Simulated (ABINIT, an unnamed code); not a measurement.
**W (Tungsten): phonons and their coupling to the electrons**

Aim: phonons of metallic W (Tungsten) and how strongly they couple to the electrons.

Program: ABINIT 10.8.3. Level of theory: DFT PBE, scalar-relativistic, plane waves, PseudoDojo norm-conserving pseudopotentials. Results are calculated unless marked as measured.

## Step 1: The structure

The structure is cubic, space group Im-3m (No. 229). Conventional cell: a = 3.165 Å, b = 3.165 Å, c = 3.165 Å, α = 90.00°, β = 90.00°, γ = 90.00°. Nearest to W lie 8 W at 2.74 Å.

## Step 2: A first look

A first run with smearing and empty bands tells whether the crystal has a gap, which decides between fixed occupations and smearing later on.

Contents of probe.abi:

```
# ground state
tolvrs 1.0d-08
prtden 1
prtwf 1

# basis, mesh and filling
ecut 31.0
ngkpt 8 8 8
nshiftk 1
shiftk 0.0 0.0 0.0
istwfk *1
occopt 7
tsmear 0.005
nband 13
nstep 100
diemac 9.0
prtebands 0
prtgsr 0

# cell and atoms
acell 3*1.0 Angstrom
rprim 
    -1.582345 1.582345 1.582345
    1.582345 -1.582345 1.582345
    1.582345 1.582345 -1.582345
ntypat 1
znucl 74
natom 1
typat 1
xred 
    0.0 0.0 0.0
pp_dirpath "./pseudo"
pseudos "W.upf"
```

The run is started by

```bash
$ OMP_NUM_THREADS=1 mpirun -n 16 abinit probe.abi > probe.log
```

Numbers of over 12 decimals in the logs are rounded to 6 here.

probe.abo, the main output file:

```text
[banners, grids, parts of the stress and lines that vanish by symmetry left out]
- input  file    -> probe.abi
- output file    -> probe.abo
- root for input  files -> probei
[...]
Symmetries : space group Im -3 m (#229); Bravais cI (body-center cubic)
[...]
mpw =         935          nfft =       19683          nkpt =          29
[...]
== DATASET  1 ==================================================================
[...]
-    --> not optimal distribution: autoparal keyword recommended in input file <--
[...]
cutoff_energies: {ecut:  31.0, pawecutdg:  -1.0, }
[...]
ETOT  1  -75.830589658955    -7.583E+01 6.805E-01 2.028E+01
 ETOT  2  -75.852077801496    -2.149E-02 1.913E-02 2.593E+00
 ETOT  3  -75.852754601828    -6.768E-04 1.448E-03 1.071E-03
 ETOT  4  -75.852755028419    -4.266E-07 2.020E-03 1.082E-05
 ETOT  5  -75.852755031243    -2.825E-09 5.555E-04 1.166E-08
 ETOT  6  -75.852755031244    -1.222E-12 6.106E-04 1.001E-10
 At SCF step    6       vres2   =  1.00E-10 < tolvrs=  1.00E-08 =>converged.
[...]
sigma(1 1)= -2.02058245E-04  sigma(3 2)=  0.00000000E+00
  sigma(2 2)= -2.02058245E-04  sigma(3 1)=  0.00000000E+00
  sigma(3 3)= -2.02058245E-04  sigma(2 1)=  0.00000000E+00
[...]
convergence: {deltae: -1.222E-12, res2:  1.001E-10, residm:  6.106E-04, diffor: null, }
etotal    :  -7.58527550E+01
[...]
sigma(1 1)= -2.02058245E-04  sigma(3 2)=  0.00000000E+00
  sigma(2 2)= -2.02058245E-04  sigma(3 1)=  0.00000000E+00
  sigma(3 3)= -2.02058245E-04  sigma(2 1)=  0.00000000E+00
[...]
- sigma(1 1)= -5.94475880E+00  sigma(3 2)=  0.00000000E+00
- sigma(2 2)= -5.94475880E+00  sigma(3 1)=  0.00000000E+00
- sigma(3 3)= -5.94475880E+00  sigma(2 1)=  0.00000000E+00
[...]
fcart     -0.0000000000E+00 -0.0000000000E+00 -0.0000000000E+00
           strten     -2.0205824464E-04 -2.0205824464E-04 -2.0205824464E-04
================================================================================

[key lines of the parts left out:]
pressure_GPa:   5.9448E+00
```

It took 2.2 s on 16 MPI ranks of Arm Neoverse V2, shared host.

Read from the output:

```
volume per atom   : 15.85 Å³
pressure          : 5.945 GPa
gap on the k-mesh : 0 eV
```

No gap opens on this mesh, so smearing is kept; the printed pressure holds the stress of the finite basis too.

## Step 3: Relaxing the cell and atoms

The harmonic expansion needs vanishing forces, and a free crystal bears no stress, so cell and atoms are brought to rest. Stress is more sensitive to the basis than forces are: the last 3 Ha under the cutoff are smoothed with ecutsm, and the cutoff is raised above that of the later runs.

Contents of relax.abi:

```
# relaxation
ionmov 2
optcell 2
dilatmx 1.08
ntime 40
tolmxf 1.0d-05
tolvrs 1.0d-14
prtwf 0
prtden 0
chksymtnons 0

# basis, mesh and filling
ecut 39.0
ecutsm 3.0
ngkpt 16 16 16
nshiftk 1
shiftk 0.0 0.0 0.0
istwfk *1
occopt 7
tsmear 0.01
nband 13
nstep 100
diemac 1000000.0
prtebands 0
prtgsr 0

# cell and atoms
acell 3*1.0 Angstrom
rprim 
    -1.582345 1.582345 1.582345
    1.582345 -1.582345 1.582345
    1.582345 1.582345 -1.582345
ntypat 1
znucl 74
natom 1
typat 1
xred 
    0.0 0.0 0.0
pp_dirpath "./pseudo"
pseudos "W.upf"
```

The run is started by

```bash
$ OMP_NUM_THREADS=1 mpirun -n 16 abinit relax.abi > relax.log
```

relax.abo, the main output file:

```text
[banners, grids, parts of the stress and lines that vanish by symmetry left out]
- input  file    -> relax.abi
- output file    -> relax.abo
- root for input  files -> relaxi
[...]
Symmetries : space group Im -3 m (#229); Bravais cI (body-center cubic)
[...]
mpw =        1589          nfft =       32768          nkpt =         145
[...]
== DATASET  1 ==================================================================
[...]
cutoff_energies: {ecut:  39.0, pawecutdg:  -1.0, }
[...]
ETOT  1  -75.826519526431    -7.583E+01 9.317E-01 3.512E+01
 ETOT  2  -75.852670379890    -2.615E-02 2.234E-02 3.789E+00
 ETOT  3  -75.853273922472    -6.035E-04 2.314E-02 2.278E-03
 ETOT  4  -75.853274422078    -4.996E-07 3.750E-03 1.947E-05
 ETOT  5  -75.853274425190    -3.112E-09 4.320E-03 2.233E-08
[...]
At SCF step    8       vres2   =  1.39E-15 < tolvrs=  1.00E-14 =>converged.
[...]
sigma(1 1)= -1.90999632E-04  sigma(3 2)=  0.00000000E+00
  sigma(2 2)= -1.90999632E-04  sigma(3 1)=  0.00000000E+00
  sigma(3 3)= -1.90999632E-04  sigma(2 1)=  0.00000000E+00
[...]
convergence: {deltae:  5.684E-13, res2:  1.393E-15, residm:  7.532E-04, diffor: null, }
etotal    :  -7.58532744E+01
[...]
ETOT  1  -75.852707480031    -7.585E+01 5.067E-04 4.761E+00
[...]
At SCF step    8       vres2   =  1.00E-16 < tolvrs=  1.00E-14 =>converged.
[...]
sigma(1 1)= -7.53281671E-06  sigma(3 2)=  0.00000000E+00
  sigma(2 2)= -7.53281671E-06  sigma(3 1)=  0.00000000E+00
  sigma(3 3)= -7.53281671E-06  sigma(2 1)=  0.00000000E+00
[...]
convergence: {deltae:  1.037E-12, res2:  1.004E-16, residm:  3.057E-04, diffor: null, }
etotal    :  -7.58534555E+01
[...]
ETOT  1  -75.853454445382    -7.585E+01 2.545E-04 8.314E-03
[...]
At SCF step    7       vres2   =  4.96E-17 < tolvrs=  1.00E-14 =>converged.
[...]
sigma(1 1)= -1.69441616E-07  sigma(3 2)=  0.00000000E+00
  sigma(2 2)= -1.69441616E-07  sigma(3 1)=  0.00000000E+00
  sigma(3 3)= -1.69441616E-07  sigma(2 1)=  0.00000000E+00
[...]
convergence: {deltae: -3.553E-13, res2:  4.962E-17, residm:  1.885E-05, diffor: null, }
etotal    :  -7.58534558E+01
[...]
ETOT  1  -75.853455756515    -7.585E+01 1.418E-05 4.408E-06
[...]
ETOT  4  -75.853455757211    -4.690E-13 7.831E-06 2.727E-12
 ETOT  5  -75.853455757210     7.958E-13 3.759E-05 3.322E-15
 At SCF step    5       vres2   =  3.32E-15 < tolvrs=  1.00E-14 =>converged.
[...]
sigma(1 1)= -1.82474268E-10  sigma(3 2)=  0.00000000E+00
  sigma(2 2)= -1.82474268E-10  sigma(3 1)=  0.00000000E+00
  sigma(3 3)= -1.82474272E-10  sigma(2 1)=  0.00000000E+00
[...]
convergence: {deltae:  7.958E-13, res2:  3.322E-15, residm:  3.759E-05, diffor: null, }
etotal    :  -7.58534558E+01
[...]
At Broyd/MD step   4, gradients are converged :
[...]
sigma(1 1)= -1.82474268E-10  sigma(3 2)=  0.00000000E+00
  sigma(2 2)= -1.82474268E-10  sigma(3 1)=  0.00000000E+00
  sigma(3 3)= -1.82474272E-10  sigma(2 1)=  0.00000000E+00
[...]
- sigma(1 1)= -5.36857832E-06  sigma(3 2)=  0.00000000E+00
- sigma(2 2)= -5.36857832E-06  sigma(3 1)=  0.00000000E+00
- sigma(3 3)= -5.36857843E-06  sigma(2 1)=  0.00000000E+00
[...]
fcart     -0.0000000000E+00 -0.0000000000E+00 -0.0000000000E+00
           strten     -1.8247426833E-10 -1.8247426833E-10 -1.8247427180E-10
================================================================================

[key lines of the parts left out:]
pressure_GPa:   5.3686E-06
Total energy (etotal) [Ha]= -7.58534557572099E+01
```

Run time: 14 s. Hardware: 16 MPI ranks; 3.7 min of CPU time.

The steps of the relaxation:

```
step  energy less that of the first step (eV)  largest force (eV/Å)  volume (Å³)
   1                                   0.0000                0.0000        15.85
   2                                  -0.0049                0.0000        16.12
   3                                  -0.0049                0.0000        16.13
   4                                  -0.0049                0.0000        16.13
```

```
conventional cell, symmetrised  before  after  change
                         a (Å)   3.165  3.184  +0.6 %
                         b (Å)   3.165  3.184  +0.6 %
                         c (Å)   3.165  3.184  +0.6 %
              volume (Å³/atom)   15.85  16.13  +1.8 %
```

Final coordinates:

```cif
data_structure
_symmetry_space_group_name_H-M 'P 1'
_symmetry_Int_Tables_number 1
_cell_length_a 2.7571
_cell_length_b 2.7571
_cell_length_c 2.7571
_cell_angle_alpha 109.471
_cell_angle_beta 109.471
_cell_angle_gamma 109.471
_cell_volume 16.13
loop_
_atom_site_label
_atom_site_type_symbol
_atom_site_fract_x
_atom_site_fract_y
_atom_site_fract_z
_atom_site_occupancy
W1 W 0.00000 0.00000 0.00000 1
```

This step gave:

| Property | Result |
| --- | --- |
| volume per atom | 16.13 Å³ |
| pressure | 5.37e-6 GPa |

The volume changes by +1.8 % in this run and stands +1.8 % from the first cell.

## Step 4: Self-consistent run for the response

First-order wavefunctions inherit every error of the ground state, hence the very tight tolvrs. Smearing stays on, as the first look found no gap above 0.3 eV.

Contents of gs.abi:

```
# ground state
tolvrs 1.0d-16
prtden 1
prtwf 1

# basis, mesh and filling
ecut 31.0
ngkpt 16 16 16
nshiftk 1
shiftk 0.0 0.0 0.0
istwfk *1
occopt 7
tsmear 0.01
nband 13
nstep 100
diemac 1000000.0
prtebands 0
prtgsr 0

# cell and atoms
acell 3*1.0 Angstrom
rprim 
    -1.59179952 1.59179952 1.59179952
    1.59179952 -1.59179952 1.59179952
    1.59179952 1.59179952 -1.59179952
ntypat 1
znucl 74
natom 1
typat 1
xred 
    0.0 0.0 0.0
pp_dirpath "./pseudo"
pseudos "W.upf"
```

The run is started by

```bash
$ OMP_NUM_THREADS=1 mpirun -n 16 abinit gs.abi > gs.log
```

gs.abo, the main output file:

```text
[banners, grids, parts of the stress and lines that vanish by symmetry left out]
- input  file    -> gs.abi
- output file    -> gs.abo
- root for input  files -> gsi
[...]
Symmetries : space group Im -3 m (#229); Bravais cI (body-center cubic)
[...]
mpw =         935          nfft =       27000          nkpt =         145
[...]
== DATASET  1 ==================================================================
[...]
cutoff_energies: {ecut:  31.0, pawecutdg:  -1.0, }
[...]
ETOT  1  -75.827941111970    -7.583E+01 4.306E-01 3.025E+01
 ETOT  2  -75.852668207803    -2.473E-02 4.572E-02 3.458E+00
 ETOT  3  -75.853347455799    -6.792E-04 4.264E-03 2.553E-03
 ETOT  4  -75.853348113347    -6.575E-07 2.703E-03 2.192E-05
 ETOT  5  -75.853348117651    -4.304E-09 4.565E-03 3.108E-08
 ETOT  6  -75.853348117657    -6.608E-12 1.324E-03 1.411E-10
 ETOT  7  -75.853348117658    -4.121E-13 1.816E-03 1.022E-12
 ETOT  8  -75.853348117657     9.521E-13 4.226E-04 1.511E-15
 ETOT  9  -75.853348117657    -5.684E-13 4.829E-04 1.984E-18
 At SCF step    9       vres2   =  1.98E-18 < tolvrs=  1.00E-16 =>converged.
[...]
sigma(1 1)=  7.71047698E-06  sigma(3 2)=  0.00000000E+00
  sigma(2 2)=  7.71047698E-06  sigma(3 1)=  0.00000000E+00
  sigma(3 3)=  7.71047698E-06  sigma(2 1)=  0.00000000E+00
[...]
convergence: {deltae: -5.684E-13, res2:  1.984E-18, residm:  4.829E-04, diffor: null, }
etotal    :  -7.58533481E+01
[...]
sigma(1 1)=  7.71047698E-06  sigma(3 2)=  0.00000000E+00
  sigma(2 2)=  7.71047698E-06  sigma(3 1)=  0.00000000E+00
  sigma(3 3)=  7.71047698E-06  sigma(2 1)=  0.00000000E+00
[...]
- sigma(1 1)=  2.26850065E-01  sigma(3 2)=  0.00000000E+00
- sigma(2 2)=  2.26850065E-01  sigma(3 1)=  0.00000000E+00
- sigma(3 3)=  2.26850065E-01  sigma(2 1)=  0.00000000E+00
[...]
fcart     -0.0000000000E+00 -0.0000000000E+00 -0.0000000000E+00
           strten      7.7104769796E-06  7.7104769796E-06  7.7104769796E-06
================================================================================

[key lines of the parts left out:]
pressure_GPa:  -2.2685E-01
```

Elapsed: 5.5 s, on 16 MPI ranks.

Read from the output:

| Item | Value |
| --- | --- |
| pressure | -0.2269 GPa |

The cell stands at -0.23 GPa: the relaxation ran with a smoothed and higher cutoff, and the difference is a stress of the finite basis.

(Continued in part 2 of 6.)

[Host names and launcher messages were left out of these logs when they were recorded.]

[Logs are printed without paths, hosts, clocks, repeated set-up lines and the standing remarks that a program may print on its own settings, such as how far it seeks lower states.]

[Hosts, paths, dates, database ids (printed as entryN), source tags and the programs' standing remarks are cut or masked in the printed files.]
